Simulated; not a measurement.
# InAs (F-43m): energy less the reference against strain, fitted and tested on a withheld row

The database entry behind the starting cell differs from later determinations by our own check (about 0.4 % short), so it need not match the best structure at ambient conditions.

System: InAs (F-43m), 1 As and 1 In in the cell. From the study “InAs (F-43m) under uniaxial strain along [001]”.

Method: DFT r2SCAN, scalar-relativistic, plane waves, PAW; PAW set soft_1. Settings shared by all rows: cutoff 500 eV, Gaussian occupations, smearing width 0.01 eV. The PAW files were made for PBE; the program adapts parts of them to the functional of the run, but their partial waves stay those of PBE, an approximation that was not tested in this session. Only the zone centre was solved, so an instability at another wavevector cannot show here. The k mesh is shifted off Γ, so the gap on the mesh misses a band edge that lies there. The shift also lowers the symmetry that the program can use, which splits degenerate modes slightly; labels are left out.

Stress is positive in compression; energies are extrapolated to zero smearing, and E0 is that at rest; the edges not held and the atoms are relaxed in each cell; all runs use 12×12×12 k points and Gaussian smearing of 0.01 eV.

Results; the value marked ? is withheld:

```tsv
strain (%)	energy less the reference (meV/atom)
-4	6.929
-3	3.946
-2	1.775
-1	0.449
0	0.000
1	0.456
2	?
3	4.185
4	7.503
```

Choose a law, fit it, and give the withheld energy less the reference (strain = 2 %).

**Law.** Counted from rest, the energy starts with the square of the strain, and a cubic term holds the first anharmonic part. In symbols, E = c2 x² + c3 x³, x in %, with energy less the reference in meV/atom.

**Fit.** Least squares on 7 rows gives c2 = 0.45121 and c3 = 0.0044704.

```tsv
strain (%)	computed	fit	computed − fit
-4	6.929	6.9333	-0.0043
-3	3.946	3.9402	0.0058
-2	1.775	1.7691	0.0059
-1	0.449	0.4467	0.0023
1	0.456	0.4557	0.0003
3	4.185	4.1816	0.0034
4	7.503	7.5055	-0.0025
```

The cubic term is positive, so stretching costs more than compression of the same size.

**Prediction.** At strain = 2 % the law predicts 1.8406 meV/atom. The computed value is 1.843 meV/atom, 0.0024 above the prediction. The row lies between fitted rows, so this is an interpolation. The miss is smaller than the rms residual of the fit, 0.0040.

Wall times in the study that this comes from, which may hold more runs than are used here (r2SCAN, InAs, 2 atoms, cutoff 500 eV), all on 4 threads of AMD EPYC 9B45 (Zen 5), shared host:

| run | k-mesh | runs | wall time |
| --- | --- | --- | --- |
| cell relaxation | 10×10×10 | 1 | 5.8 s |
| cell relaxation | 12×12×12 | 9 | 7.5 to 38 s each |
| DFPT phonons | 12×12×12 | 9 | 43 s to 2.2 min each |

[Logs are printed without paths, hosts, clocks, repeated set-up lines and the standing remarks that a program may print on its own settings, such as how far it seeks lower states.]

[Hosts, paths, dates, database ids (printed as entryN), source tags and the programs' standing remarks are cut or masked in the printed files.]
